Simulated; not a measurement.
## How EuAgSeF absorbs and reflects light

Aim: the dielectric function of EuAgSeF, and the optical constants that follow from it.

Method: DFT, PBE, plane-wave PAW, default files, scalar-relativistic, independent-particle optical response without local fields.

**1. The structure**

The structure is tetragonal, space group P4/nmm (No. 129). The conventional cell has a = 4.154 Å, b = 4.154 Å, c = 9.218 Å, α = 90.00°, β = 90.00°, γ = 90.00°. Eu has 4 F at 2.51 Å and 4 Se at 3.25 Å nearest. Nearest to Ag lie 4 Se at 2.76 Å and 4 Ag at 2.94 Å. Nearest to Se lie 4 Ag at 2.76 Å and 4 Eu at 3.25 Å. F has 4 Eu at 2.51 Å nearest. Farther neighbours and most contacts between anions are not listed.

**2. Spectrum**

With the density converged, the vertical transitions are summed over the zone.

input.yaml

```yaml
crystal:
  lattice:
    - [4.15427, 0.0, 0.0]
    - [0.0, 4.15427, 0.0]
    - [0.0, 0.0, 9.2183]
  atoms:
    - { symbol: Eu, position: [0.0, 0.5, 0.65242], spin: 7.0 }
    - { symbol: Eu, position: [0.5, 0.0, 0.34758], spin: 7.0 }
    - { symbol: Ag, position: [0.5, 0.5, 0.0] }
    - { symbol: Ag, position: [0.0, 0.0, 0.0] }
    - { symbol: Se, position: [0.5, 0.0, 0.8032] }
    - { symbol: Se, position: [0.0, 0.5, 0.1968] }
    - { symbol: F, position: [0.5, 0.5, 0.5] }
    - { symbol: F, position: [0.0, 0.0, 0.5] }
magnetization:
  spin_polarized: true
kpoints:
  mp_grid: { grid: [6, 6, 3] }
scf:
  occupations: { method: fermi_dirac, width: 0.05 }
hamiltonian:
  xc: pbe
  pseudopotentials: { kind: paw }
output:
  optics:
    e_range: [0, 14]
    de: 0.05
    sigma: 0.15
    nscf_kmesh: { grid: [6, 6, 4] }
    bands: { spectra_wanted_up_to: 14 }
```

Command:

```bash
dft run input.yaml --threads 4 --pin off --max-ram 8192MiB --backend cpu --events-out ev --progress --plain --runs-dir out
```

Numbers of over 12 decimals in the logs are rounded to 6 here.

What it wrote:

```text
Engine: dft, x86_64-unknown-linux-gnu
Pseudopotentials: kind: paw
Pseudopotential: Eu, paw, valence charge 17, recommended cutoff 420 eV (normal), Eu.paw
Pseudopotential: Ag, paw, valence charge 19, recommended cutoff 420 eV (normal), Ag.paw
Pseudopotential: Se, paw, valence charge 16, recommended cutoff 420 eV (normal), Se.paw
Pseudopotential: F, paw, valence charge 7, recommended cutoff 420 eV (normal), F.paw
Functional definition: PBE
  parameter kappa = 0.804
  parameter beta = 0.066725
  exchange = pbe_x(kappa = kappa, mu = beta*pi^2/3)
  correlation = pbe_c(beta = beta)
Crystal: 8 atoms, lattice volume = 159.089 Å³
Basis set: ecut = 420 eV, 3071 PW (Γ)
Bands: 80, of which v1, the nominal top of the filled ones, is band 59 counted from 1 (58 counted from 0)
Symmetry: 16 space group operations
Space group: P4/nmm (ITA 129), of the structure as read, at distance tolerance 5.4e-5 Å
Magnetic group: BNS 129.411 (UNI 1071), of the structure as read, at distance tolerance 5.4e-5 Å
k-points: 20 of 108
Non-local potential: Eu, projectors of the file, l = 0: 3, l = 1: 2, l = 2: 2, l = 3: 3
Non-local potential: Ag, projectors of the file, l = 0: 3, l = 1: 2, l = 2: 2, l = 3: 1
Non-local potential: Se, projectors of the file, l = 0: 2, l = 1: 2, l = 2: 3, l = 3: 1
Non-local potential: F, projectors of the file, l = 0: 2, l = 1: 2, l = 2: 1
PAW form: soft (Blöchl's): semilocal exchange-correlation on the pseudo side does not see the compensation charge
PAW one-centre angular grid: Eu, 590 points (default); XC on 64 Gauss nodes
PAW one-centre angular grid: Ag, 590 points (default); XC on 64 Gauss nodes
PAW one-centre angular grid: Se, 590 points (default); XC on 64 Gauss nodes
PAW one-centre angular grid: F, 110 points (default); XC on 64 Gauss nodes
Initial density: superposition of atomic densities (chi_scale 0.1, normalization cell, long waves of neutral atoms (reshape's long-wave potential 6.12 eV rms, cloud 2.02 Å wide))
Starting moments: Σ|m| = 14 μB on 2 of 8 sites
Initial wavefunctions: pseudopotential atomic-orbital guess
Functional: x = pbe(κ = 0.804, μ = 0.219515), c = pbe(β = 0.066725)
SCF iter   1: F=—  HF=-45284.232762 eV  |F-HF|=—  |Δ(HF+E_count)|=         —  Δρ=7.28e-2 (↑7.28e-2 ↓6.20e-2)  dr2=3.84e1  dr2_m=6.46e-1  M=13.394 μB ∫|m|=13.675 μB  β_m=0.30  ethr=3.10e-3  ⟨swp⟩=5.8  Hψ=10640  notcnv=0  defer=16
Mixer restart at iter 1: flushing history
preconditioner: auto → Kerker (q_TF=auto, 2.596 Å⁻¹)  [metal: Δε(μ)=0.050 eV  Ē_g=12.123 eV  σ=0.050 eV  W_gap=0.24  n_scr=54 (ndim 8)  ℏωp=26.0 eV  f_vac=0.000  D(μ)=11.62/eV (n_scr^D=126)]
spin=Collinear: Kerker preconditioning applied to the charge; magnetization (m = ρ↑ − ρ↓) channel mixes plain (no charge-response kernel on spin).
SCF iter   2: F=—  HF=-45280.007011 eV  |F-HF|=—  |Δ(HF+E_count)|=    4.23e0  Δρ=3.25e-2 (↑3.25e-2 ↓2.50e-2)  dr2=1.45e1  dr2_m=3.22e-1  M=13.462 μB ∫|m|=13.630 μB  β_m=0.40  ethr=3.10e-3  ⟨swp⟩=2.9  Hψ=5998  notcnv=0  defer=292
SCF iter   3: F=—  HF=-45279.054664 eV  |F-HF|=—  |Δ(HF+E_count)|=   9.52e-1  Δρ=1.65e-2 (↑1.65e-2 ↓9.62e-3)  dr2=5.65e0  dr2_m=1.10e-1  M=13.594 μB ∫|m|=13.719 μB  β_m=0.57  ethr=3.10e-3  ⟨swp⟩=2.8  Hψ=5478  notcnv=0  defer=299
SCF iter   4: F=—  HF=-45279.052930 eV  |F-HF|=—  |Δ(HF+E_count)|=   1.73e-3  Δρ=8.96e-3 (↑8.96e-3 ↓5.57e-3)  dr2=1.44e0  dr2_m=1.67e-2  M=13.751 μB ∫|m|=13.866 μB  β_m=0.69  ethr=3.10e-3  ⟨swp⟩=3.1  Hψ=4815  notcnv=0  defer=311
SCF iter   5: F=—  HF=-45279.144708 eV  |F-HF|=—  |Δ(HF+E_count)|=   9.18e-2  Δρ=5.03e-3 (↑5.03e-3 ↓3.52e-3)  dr2=1.93e-1  dr2_m=3.87e-3  M=13.908 μB ∫|m|=14.040 μB  β_m=0.85  ethr=1.22e-3  ⟨swp⟩=3.6  Hψ=5979  notcnv=0  defer=318
SCF iter   6: F=—  HF=-45279.160888 eV  |F-HF|=—  |Δ(HF+E_count)|=   1.62e-2  Δρ=3.60e-3 (↑3.60e-3 ↓1.53e-3)  dr2=3.06e-2  dr2_m=4.19e-3  M=13.944 μB ∫|m|=14.075 μB  β_m=0.76  ethr=1.64e-4  ⟨swp⟩=4.7  Hψ=6749  notcnv=0  defer=342
SCF iter   7: F=—  HF=-45279.160025 eV  |F-HF|=—  |Δ(HF+E_count)|=   8.63e-4  Δρ=1.05e-3 (↑1.05e-3 ↓8.98e-4)  dr2=1.76e-2  dr2_m=1.81e-4  M=13.939 μB ∫|m|=14.074 μB  β_m=0.81  ethr=2.59e-5  ⟨swp⟩=3.3  Hψ=5704  notcnv=0  defer=341
SCF iter   8: F=—  HF=-45279.156579 eV  |F-HF|=—  |Δ(HF+E_count)|=   3.45e-3  Δρ=1.06e-3 (↑1.06e-3 ↓4.38e-4)  dr2=5.39e-3  dr2_m=2.91e-4  M=13.932 μB ∫|m|=14.062 μB  β_m=0.90  ethr=1.50e-5  ⟨swp⟩=2.9  Hψ=5577  notcnv=0  defer=339
SCF iter   9: F=—  HF=-45279.158031 eV  |F-HF|=—  |Δ(HF+E_count)|=   1.45e-3  Δρ=5.69e-4 (↑5.69e-4 ↓2.14e-4)  dr2=3.10e-3  dr2_m=8.42e-5  M=13.928 μB ∫|m|=14.057 μB  β_m=0.82  ethr=4.57e-6  ⟨swp⟩=2.0  Hψ=5862  notcnv=0  defer=341
[...]
SCF iter  13: F=—  HF=-45279.157554 eV  |F-HF|=—  |Δ(HF+E_count)|=   3.43e-6  Δρ=1.85e-5 (↑1.84e-5 ↓1.85e-5)  dr2=3.82e-6  dr2_m=7.43e-9  M=13.929 μB ∫|m|=14.059 μB  β_m=0.95  ethr=1.38e-8  ⟨swp⟩=2.0  Hψ=4771  notcnv=0  defer=341
SCF iter  14: F=—  HF=-45279.157554 eV  |F-HF|=—  |Δ(HF+E_count)|=   3.29e-7  Δρ=1.34e-5 (↑1.34e-5 ↓1.13e-5)  dr2=6.31e-7  dr2_m=2.67e-8  M=13.928 μB ∫|m|=14.059 μB  β_m=0.81  ethr=3.23e-9  ⟨swp⟩=2.1  Hψ=4596  notcnv=0  defer=341
SCF iter  15: F=—  HF=-45279.157554 eV  |F-HF|=—  |Δ(HF+E_count)|=   9.01e-8  Δρ=4.17e-6 (↑4.17e-6 ↓2.43e-6)  dr2=3.82e-8  dr2_m=5.62e-9  M=13.928 μB ∫|m|=14.059 μB  β_m=0.90  ethr=5.35e-10  ⟨swp⟩=2.0  Hψ=4521  notcnv=0  defer=341
SCF iter  16: F=—  HF=-45279.157554 eV  |F-HF|=—  |Δ(HF+E_count)|=   4.97e-8  Δρ=1.16e-6 (↑1.11e-6 ↓1.16e-6)  dr2=1.24e-8  dr2_m=9.09e-11  M=13.928 μB ∫|m|=14.059 μB  β_m=0.95  ethr=3.24e-11  ⟨swp⟩=2.0  Hψ=4830  notcnv=0  defer=341
SCF iter  17: F=—  HF=-45279.157554 eV  |F-HF|=—  |Δ(HF+E_count)|=  4.37e-11  Δρ=7.62e-7 (↑7.62e-7 ↓3.87e-7)  dr2=2.85e-9  dr2_m=1.17e-10  M=13.928 μB ∫|m|=14.059 μB  β_m=0.89  ethr=1.05e-11  ⟨swp⟩=2.1  Hψ=4428  notcnv=0  defer=341
SCF iter  18: F=—  HF=-45279.157554 eV  |F-HF|=—  |Δ(HF+E_count)|=  4.66e-10  Δρ=7.59e-7 (↑7.59e-7 ↓2.54e-7)  dr2=1.70e-9  dr2_m=1.88e-10  M=13.928 μB ∫|m|=14.059 μB  β_m=0.73  ethr=2.41e-12  ⟨swp⟩=2.0  Hψ=4548  notcnv=0  defer=341
SCF iter  19: F=—  HF=-45279.157554 eV  |F-HF|=—  |Δ(HF+E_count)|=  2.91e-11  Δρ=3.01e-7 (↑3.01e-7 ↓1.10e-7)  dr2=3.09e-10  dr2_m=2.73e-11  M=13.928 μB ∫|m|=14.059 μB  β_m=0.87  ethr=1.44e-12  ⟨swp⟩=1.6  Hψ=3537  notcnv=0  defer=341
SCF iter  20: F=—  HF=-45279.157554 eV  |F-HF|=—  |Δ(HF+E_count)|=  2.91e-11  Δρ=9.54e-8 (↑9.54e-8 ↓3.41e-8)  dr2=4.11e-11  dr2_m=2.78e-12  M=13.928 μB ∫|m|=14.059 μB  β_m=0.71  ethr=1.00e-12  ⟨swp⟩=1.5  Hψ=3435  notcnv=0  defer=341
SCF iter  21: F=—  HF=-45279.157554 eV  |F-HF|=—  |Δ(HF+E_count)|=    0.00e0  Δρ=1.51e-8 (↑1.51e-8 ↓1.31e-8)  dr2=2.97e-12  dr2_m=3.72e-14  M=13.928 μB ∫|m|=14.059 μB  β_m=0.80  ethr=1.00e-12  ⟨swp⟩=1.0  Hψ=3200  notcnv=0  defer=341
SCF iter  22: F=-45279.157554 eV  HF=-45279.157554 eV  |F-HF|=7.28e-12  |Δ(HF+E_count)|=    0.00e0  Δρ=9.25e-9 (↑9.25e-9 ↓6.78e-9)  dr2=4.85e-13  dr2_m=2.18e-14  M=13.928 μB ∫|m|=14.059 μB  ethr=1.00e-12  ⟨swp⟩=9.9  Hψ=11770  notcnv=0
SCF 1 converged in 22 iterations: F = -45279.157554 eV  dr2 = 4.85e-13
  greatest PAW one-centre occupation: 1.000 electrons in one spin orbital (limit 2), on the Ag atom at site 3 (counted from 0), in its partial waves of l = 0
NSCF: frozen V_eff on 30 k-points
WARN: output.optics: on 1 of the rows wanted, those up to 14.000 eV, the energy-loss function is not bounded in the bands left out, and is left empty along some axis. In full: what the bands over the 129 summed would add to eps1, eps2 and the energy-loss function is held between a lower and an upper bound (8 Lanczos steps). eps1, eps2 and their loss function (loss_summed_bands) are given on every row as the summed ba [...]
SCF converged after 22 iterations
Magnetization: 13.9285 μB (65.9642 up, 52.0358 down)
Absolute magnetization: 14.0599 μB (∫|ρ↑−ρ↓|, with the PAW one-centre terms)
Spin contamination: 0.0172 ħ² per cell (⟨S²⟩ above its minimum at these occupations)
Per-site moments (μB) at R_I (Å): [(6.668955, 1.034435), (6.668955, 1.034435), (0.0043694, 1.137608), (0.0043694, 1.137608), (-0.012303, 1.137608), (-0.012303, 1.137608), (-0.0040067, 1.034435), (-0.0040067, 1.034435)]
Free energy (F): -45279.157554 eV
Harris-Foulkes:  -45279.157554 eV  (|F-HF|=7.28e-12)
Internal energy: -45279.129842 eV  (E = F + TS)
E sigma→0 (E₀):  -45279.143698 eV
Entropy (-TS):   -0.027713 eV (-3.464 meV/atom)
Fermi energy:    12.992471 eV
--- Per-component energies (eV) ---
  E_band       = -1272.285128
  E_kinetic    = 2409.473056
  E_local      = -15284.911003  (includes V_loc(G=0)·N_el)
  E_nonlocal   = 73.864348
  E_hartree    = 6889.481902
  E_xc         = -1093.719372
  E_vxc        = -1278.505815  (∫ρ·V_xc dr)
  E_paw        = -24810.692300  (= ΣΔE_a)
  E_vpaw       = -971.173119  (= ΣTr[D̂ρ^β])
  E_aug_tail   = 0.003604  (compensation charges beyond the density's cutoff)
  E_ewald      = -13462.630077
  E_smearing   = -0.027713  (= −TS)
  E_closure    = 0.000000  (closes the sum)
  Σ components = -45279.157554   (vs F -45279.157554, Δ=0.00e0)
--- Band table (eV; the first three rows and the last of 40) ---
  k-point 0 ↑: bands = [... 55 lower, 12.6414, 12.6832, 12.6832, 12.7083, 12.7083, 12.7085, 12.7228, 12.7410, ... 17 higher]
  k-point 1 ↑: bands = [... 55 lower, 12.6405, 12.6970, 12.6970, 12.7095, 12.7104, 12.7104, 12.7411, 12.7593, ... 17 higher]
  k-point 2 ↑: bands = [... 55 lower, 12.6756, 12.6915, 12.6947, 12.6992, 12.7042, 12.7097, 12.7409, 12.7448, ... 17 higher]
  k-point 19 ↓: bands = [... 55 lower, 15.4397, 16.7442, 16.7442, 17.0392, 17.0392, 17.2339, 17.2339, 17.4061, ... 17 higher]
```

Run time: 43 min. Hardware: 4 threads of Intel Xeon at 2.50GHz (Skylake/Cascade Lake), shared host; peak memory 4.2 GiB.

Read-outs, printed or worked out from the files:

- magnetization: 13.93 μB
- absolute magnetization: 14.06 μB
- site moments: 6.669, 6.669, 0.004369, 0.004369, -0.01230, -0.01230, -0.004007, -0.004007 μB
- main peak of the optical conductivity above 1 eV, first axis: 4.571 eV
- Drude plasma energy, first axis: 1.145 eV
- bands summed: 129
- spectra valid up to: 23.42 eV
- program's estimate of the k-sum error in Im epsilon: 0.03 %
- electrons in the f-sum: 51.53

The Im ε has structure finer than the step of the table below, so its rows give means over 0.5 eV, whole bins alone (the curve runs from 0.3 to 14 eV). Peaks (eV: height): E ∥ x or y 4.55: 12.2; E ∥ z 1.00: 7.70, 3.75: 10.5, 6.75: 9.36.

Im ε against photon energy; means over each step:

```tsv
photon energy (eV)	E ∥ x or y	E ∥ z
1.0	3.36	5.96
1.5	2.29	2.32
2.0	2.04	0.673
2.5	2.90	1.54
3.0	3.22	4.36
3.5	4.12	8.86
4.0	5.99	9.09
4.5	11.1	5.28
5.0	8.01	5.71
5.5	6.95	5.77
6.0	6.01	5.33
6.5	6.24	6.74
7.0	4.14	6.06
7.5	3.21	3.06
8.0	3.03	3.06
8.5	3.25	2.46
9.0	3.19	2.60
9.5	2.97	2.68
10.0	2.60	2.52
10.5	2.48	2.31
11.0	2.19	2.08
11.5	1.76	2.07
12.0	1.48	1.78
12.5	1.23	1.30
13.0	1.12	1.03
13.5	0.957	0.787
```

The Re ε by photon energy:

```tsv
photon energy (eV)	E ∥ x or y	E ∥ z
0.5	2.42	7.24
1.0	5.73	6.96
1.5	5.58	4.39
2.0	7.47	6.93
2.5	7.24	8.86
3.0	7.57	11.2
3.5	8.12	9.16
4.0	9.37	2.38
4.5	6.15	2.44
5.0	2.05	3.37
5.5	0.704	2.18
6.0	0.894	2.15
6.5	0.349	3.46
7.0	-1.31	-3.04
7.5	-0.171	-0.764
8.0	0.388	-0.366
8.5	0.390	0.157
9.0	-0.0745	0.433
9.5	-0.198	0.391
10.0	-0.199	0.166
10.5	-0.110	0.0476
11.0	-0.467	-1.3e-4
11.5	-0.540	-0.0675
12.0	-0.298	-0.253
12.5	-0.189	-0.372
13.0	-0.0333	-0.0850
13.5	-0.0229	0.123
14.0	0.173	0.508
```

The loss function −Im 1/ε at q → 0 has structure finer than the step of the table below, so its rows give means over 0.5 eV, whole bins alone (the curve runs from 0.3 to 14 eV). Peaks (eV: height): E ∥ z 13.55: 1.28.

Table of loss function −Im 1/ε at q → 0 by energy loss; means over each step:

```tsv
energy loss (eV)	E ∥ x or y	E ∥ z
1.0	0.0753	0.0740
1.5	0.0586	0.0839
2.0	0.0353	0.0146
2.5	0.0474	0.0187
3.0	0.0479	0.0312
3.5	0.0497	0.0569
4.0	0.0477	0.103
4.5	0.0702	0.154
5.0	0.119	0.131
5.5	0.142	0.150
6.0	0.163	0.162
6.5	0.158	0.129
7.0	0.231	0.151
7.5	0.310	0.305
8.0	0.325	0.325
8.5	0.302	0.404
9.0	0.314	0.377
9.5	0.337	0.367
10.0	0.383	0.396
10.5	0.400	0.433
11.0	0.438	0.482
11.5	0.530	0.481
12.0	0.648	0.546
12.5	0.792	0.732
13.0	0.893	0.969
13.5	1.05	1.21
```

Table of refractive index n and extinction k by photon energy:

```tsv
photon energy (eV)	n, E ∥ x or y	k, E ∥ x or y	n, E ∥ z	k, E ∥ z
0.5	2.01	1.28	2.72	0.430
1.0	2.50	0.721	2.94	1.31
1.5	2.41	0.501	2.16	0.530
2.0	2.76	0.383	2.63	0.113
2.5	2.74	0.537	2.99	0.251
3.0	2.81	0.584	3.41	0.591
3.5	2.94	0.725	3.31	1.34
4.0	3.17	0.821	2.47	1.93
4.5	3.13	1.91	2.00	1.25
5.0	2.22	1.69	2.24	1.29
5.5	1.96	1.77	2.05	1.42
6.0	1.86	1.61	1.99	1.35
6.5	1.85	1.76	2.31	1.37
7.0	1.19	1.65	1.28	2.16
7.5	1.23	1.30	1.04	1.36
8.0	1.30	1.14	1.18	1.33
8.5	1.35	1.19	1.14	1.07
9.0	1.25	1.28	1.26	1.07
9.5	1.19	1.27	1.26	1.10
10.0	1.10	1.19	1.16	1.09
10.5	1.10	1.15	1.09	1.06
11.0	0.940	1.16	1.02	1.02
11.5	0.804	1.09	1.02	1.05
12.0	0.786	0.957	0.897	1.03
12.5	0.720	0.841	0.696	0.925
13.0	0.733	0.756	0.694	0.753
13.5	0.683	0.700	0.673	0.574
14.0	0.676	0.532	0.856	0.475
```

Values under 1 per cm are given as 1. The absorption coefficient by photon energy:

```tsv
photon energy (eV)	E ∥ x or y (1/cm)	E ∥ z (1/cm)
0.5	64715	21796
1.0	73035	1.3e5
1.5	76198	80595
2.0	77679	22858
2.5	1.4e5	63699
3.0	1.8e5	1.8e5
3.5	2.6e5	4.8e5
4.0	3.3e5	7.8e5
4.5	8.7e5	5.7e5
5.0	8.6e5	6.5e5
5.5	9.9e5	7.9e5
6.0	9.8e5	8.2e5
6.5	1.2e6	9.0e5
7.0	1.2e6	1.5e6
7.5	9.9e5	1.0e6
8.0	9.2e5	1.1e6
8.5	1.0e6	9.2e5
9.0	1.2e6	9.8e5
9.5	1.2e6	1.1e6
10.0	1.2e6	1.1e6
10.5	1.2e6	1.1e6
11.0	1.3e6	1.1e6
11.5	1.3e6	1.2e6
12.0	1.2e6	1.3e6
12.5	1.1e6	1.2e6
13.0	1.0e6	9.9e5
13.5	9.6e5	7.9e5
14.0	7.5e5	6.7e5
```

At chosen wavelengths:

```tsv
wavelength (nm)	n xy	k xy	R (%) xy	1/α xy	n z	k z	R (%) z	1/α z
1550	2.49	0.675	21.2	183 nm	3.34	0.661	30.6	187 nm
1064	2.47	0.615	20.4	138 nm	2.35	1.108	24.5	77 nm
633	2.75	0.353	22.4	143 nm	2.59	0.103	19.7	488 nm
450	2.75	0.533	23.3	67 nm	3.14	0.374	27.3	96 nm
405	2.81	0.598	24.5	54 nm	3.44	0.724	32.1	45 nm
248	2.22	1.694	32.9	12 nm	2.24	1.286	26.3	15 nm
193	1.87	1.679	32.3	9.1 nm	2.17	1.267	25.5	12 nm
```

In reflection the computed colour is grey: x = 0.303, y = 0.321, luminous reflectivity 23 %.

**3. What came out**

- main peak of the optical conductivity above 1 eV, first axis: 4.57 eV
- Drude plasma energy, first axis: 1.15 eV

At this level (PBE, independent particles) EuAgSeF is a metal with a Drude plasma energy of 1.1 eV along x, 1.1 eV along y and 0.8 eV along z; it reflects 23 % at 550 nm for E ∥ x. Along x the bare Drude plasma energy is 1.1 eV; Re ε first rises through zero at 0.37 eV, far lower, because interband transitions screen the carriers. Im ε is 6.6 there, so the loss peak at that energy is weak. In reflection the computed colour is grey: x = 0.303, y = 0.321, luminous reflectivity 23 %. The carriers' part of the response depends strongly on the k-mesh. Open f shells are treated without a Hubbard term, which puts f bands too near the Fermi level. Spin-orbit coupling is left out although heavy atoms are present. The magnetic state comes from one start and need not be the lowest. The Fermi-Dirac width of 0.05 eV acts as an electron temperature of 580 K in the carriers' term.

[Logs are printed without paths, hosts, clocks, repeated set-up lines and the standing remarks that a program may print on its own settings, such as how far it seeks lower states.]

[Hosts, paths, dates, database ids (printed as entryN), source tags and the programs' standing remarks are cut or masked in the printed files.]
